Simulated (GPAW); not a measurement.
Consider PdSeO3 (C2/m).

```cif
data_structure
_symmetry_space_group_name_H-M 'P 1'
_symmetry_Int_Tables_number 1
_cell_length_a 4.9438
_cell_length_b 4.9438
_cell_length_c 7.0467
_cell_angle_alpha 109.445
_cell_angle_beta 109.445
_cell_angle_gamma 90.674
_cell_volume 151.68
loop_
_atom_site_label
_atom_site_type_symbol
_atom_site_fract_x
_atom_site_fract_y
_atom_site_fract_z
_atom_site_occupancy
Pd1 Pd 0.00000 0.50000 0.00000 1
Pd2 Pd 0.50000 0.00000 0.00000 1
Se3 Se 0.66597 0.66597 0.35288 1
Se4 Se 0.33403 0.33403 0.64712 1
O5 O 0.42956 0.04104 0.71354 1
O6 O 0.60901 0.60901 0.86548 1
O7 O 0.04104 0.42956 0.71354 1
O8 O 0.39099 0.39099 0.13452 1
O9 O 0.57044 0.95896 0.28646 1
O10 O 0.95896 0.57044 0.28646 1
```

Absorber: atom 3, with 2 O at 1.69 Å and 1 O at 1.80 Å (distorted pyramidal, site symmetry m). Method: GPAW, LDA, full core hole (charged cell), 10-atom cell with 4.9 Å between holes, 4×4×3 k points, dipole transitions, Gaussian full width 2.33 eV up to 4 eV, rising linearly to 3.5 eV at 25 eV.

Question: What does the Se K edge look like?

Main maxima up to 30 eV above the zero (height): 2.4 eV (3.40), 11.6 eV (1.08) and 20.2 eV (0.68). A K edge sees empty p states on the absorber. 

The Se K spectrum (energy from the lowest empty level; intensity scaled to a mean of 1 over the first 20 eV; polarised curves are means over the symmetry-equivalent atoms):

```
E (eV)  isotropic  ε ∥ x  ε ∥ y  ε ∥ z
  -2.0       0.03   0.04   0.02   0.02
  -1.5       0.09   0.12   0.06   0.08
  -1.0       0.23   0.32   0.18   0.20
  -0.5       0.52   0.69   0.42   0.44
   0.0       0.96   1.26   0.80   0.82
   0.5       1.55   2.00   1.31   1.34
   1.0       2.21   2.77   1.91   1.96
   1.5       2.85   3.34   2.64   2.56
   2.0       3.30   3.50   3.40   3.00
   2.5       3.37   3.15   3.91   3.04
   3.0       2.97   2.44   3.83   2.65
   3.5       2.22   1.65   3.06   1.95
   4.0       1.42   1.01   2.00   1.23
   4.5       0.82   0.62   1.12   0.71
   5.0       0.47   0.41   0.58   0.42
   5.5       0.31   0.30   0.33   0.30
   6.0       0.24   0.22   0.22   0.27
   6.5       0.21   0.18   0.18   0.27
   7.0       0.22   0.19   0.17   0.29
   7.5       0.26   0.25   0.18   0.33
   8.0       0.33   0.37   0.21   0.39
   8.5       0.43   0.56   0.28   0.47
   9.0       0.57   0.77   0.40   0.54
   9.5       0.72   0.96   0.58   0.61
  10.0       0.86   1.09   0.82   0.66
  10.5       0.98   1.14   1.10   0.69
  11.0       1.05   1.13   1.35   0.69
  11.5       1.08   1.06   1.49   0.68
  12.0       1.05   0.99   1.51   0.67
  12.5       0.98   0.90   1.40   0.64
  13.0       0.88   0.81   1.22   0.61
  13.5       0.77   0.71   1.03   0.57
  14.0       0.67   0.62   0.86   0.53
  14.5       0.60   0.54   0.75   0.50
  15.0       0.55   0.48   0.69   0.48
  15.5       0.53   0.45   0.66   0.48
  16.0       0.52   0.43   0.65   0.49
  16.5       0.53   0.43   0.65   0.50
  17.0       0.54   0.44   0.65   0.53
  17.5       0.55   0.45   0.65   0.56
  18.0       0.58   0.48   0.66   0.59
  18.5       0.61   0.52   0.67   0.63
  19.0       0.64   0.56   0.69   0.65
  19.5       0.66   0.61   0.71   0.67
  20.0       0.68   0.65   0.71   0.67
  20.5       0.68   0.67   0.70   0.66
  21.0       0.67   0.68   0.69   0.63
  21.5       0.65   0.67   0.67   0.60
  22.0       0.63   0.65   0.66   0.57
  22.5       0.60   0.64   0.65   0.52
  23.0       0.58   0.62   0.63   0.48
  23.5       0.55   0.60   0.61   0.45
  24.0       0.53   0.58   0.58   0.42
  24.5       0.50   0.55   0.55   0.40
  25.0       0.48   0.52   0.52   0.39
  25.5       0.46   0.49   0.49   0.38
  26.0       0.44   0.47   0.47   0.39
  26.5       0.43   0.45   0.45   0.40
  27.0       0.43   0.44   0.44   0.42
  27.5       0.44   0.44   0.43   0.44
  28.0       0.44   0.45   0.42   0.46
  28.5       0.45   0.46   0.41   0.49
  29.0       0.46   0.48   0.40   0.51
  29.5       0.47   0.51   0.39   0.52
  30.0       0.48   0.53   0.38   0.54
  30.5       0.49   0.56   0.37   0.55
  31.0       0.50   0.58   0.36   0.56
  31.5       0.51   0.59   0.36   0.58
  32.0       0.52   0.59   0.36   0.60
```

The script folds with a Gaussian, whereas the core hole's own line is a Lorentzian, so the onset is too steep and the first peak too high. The holes are only 4.9 Å apart, so the shape is probably not converged with cell size; no larger cell was run here. The mesh is coarse (0.34 Å⁻¹ between points), so small maxima may be mesh ripples. Lifetime broadening is put in by hand, and intensities beyond about 20 eV depend on it and on the partial waves; weight that the partial waves miss at high energy is lost. The structure is a computed Materials Project entry and may be a hypothetical form.

Measured cost of the runs behind these results (GPAW, LDA, PdSeO3, 10 atoms, cutoff 500 eV), all on 4 MPI ranks of AMD EPYC 7R43 (Zen 3), shared host:

| run | k-mesh | spectrum's k-mesh | empty bands | core hole | wall time |
| --- | --- | --- | --- | --- | --- |
| SCF | 5×5×4 | – | – | – | 60 s |
| core-level spectrum | 4×4×3 | 4×4×3 | 103 | FCH | 77 s |

[Banner, clock and machine lines of the logs are left out without a mark of their own.]

[Logs are printed without paths, hosts, clocks, repeated set-up lines and the standing remarks that a program may print on its own settings, such as how far it seeks lower states.]

[Hosts, paths, dates, database ids (printed as entryN), source tags and the programs' standing remarks are cut or masked in the printed files.]

[Lists of maxima count a maximum above −3 eV only where it reaches 4 % of the highest in the window and stands out from its surroundings by 2 % of it (1.5 % where it reaches 55 %); shoulders and weaker maxima are passed over, and of the rest the first, up to two pre-edge ones and the few strongest are named.]
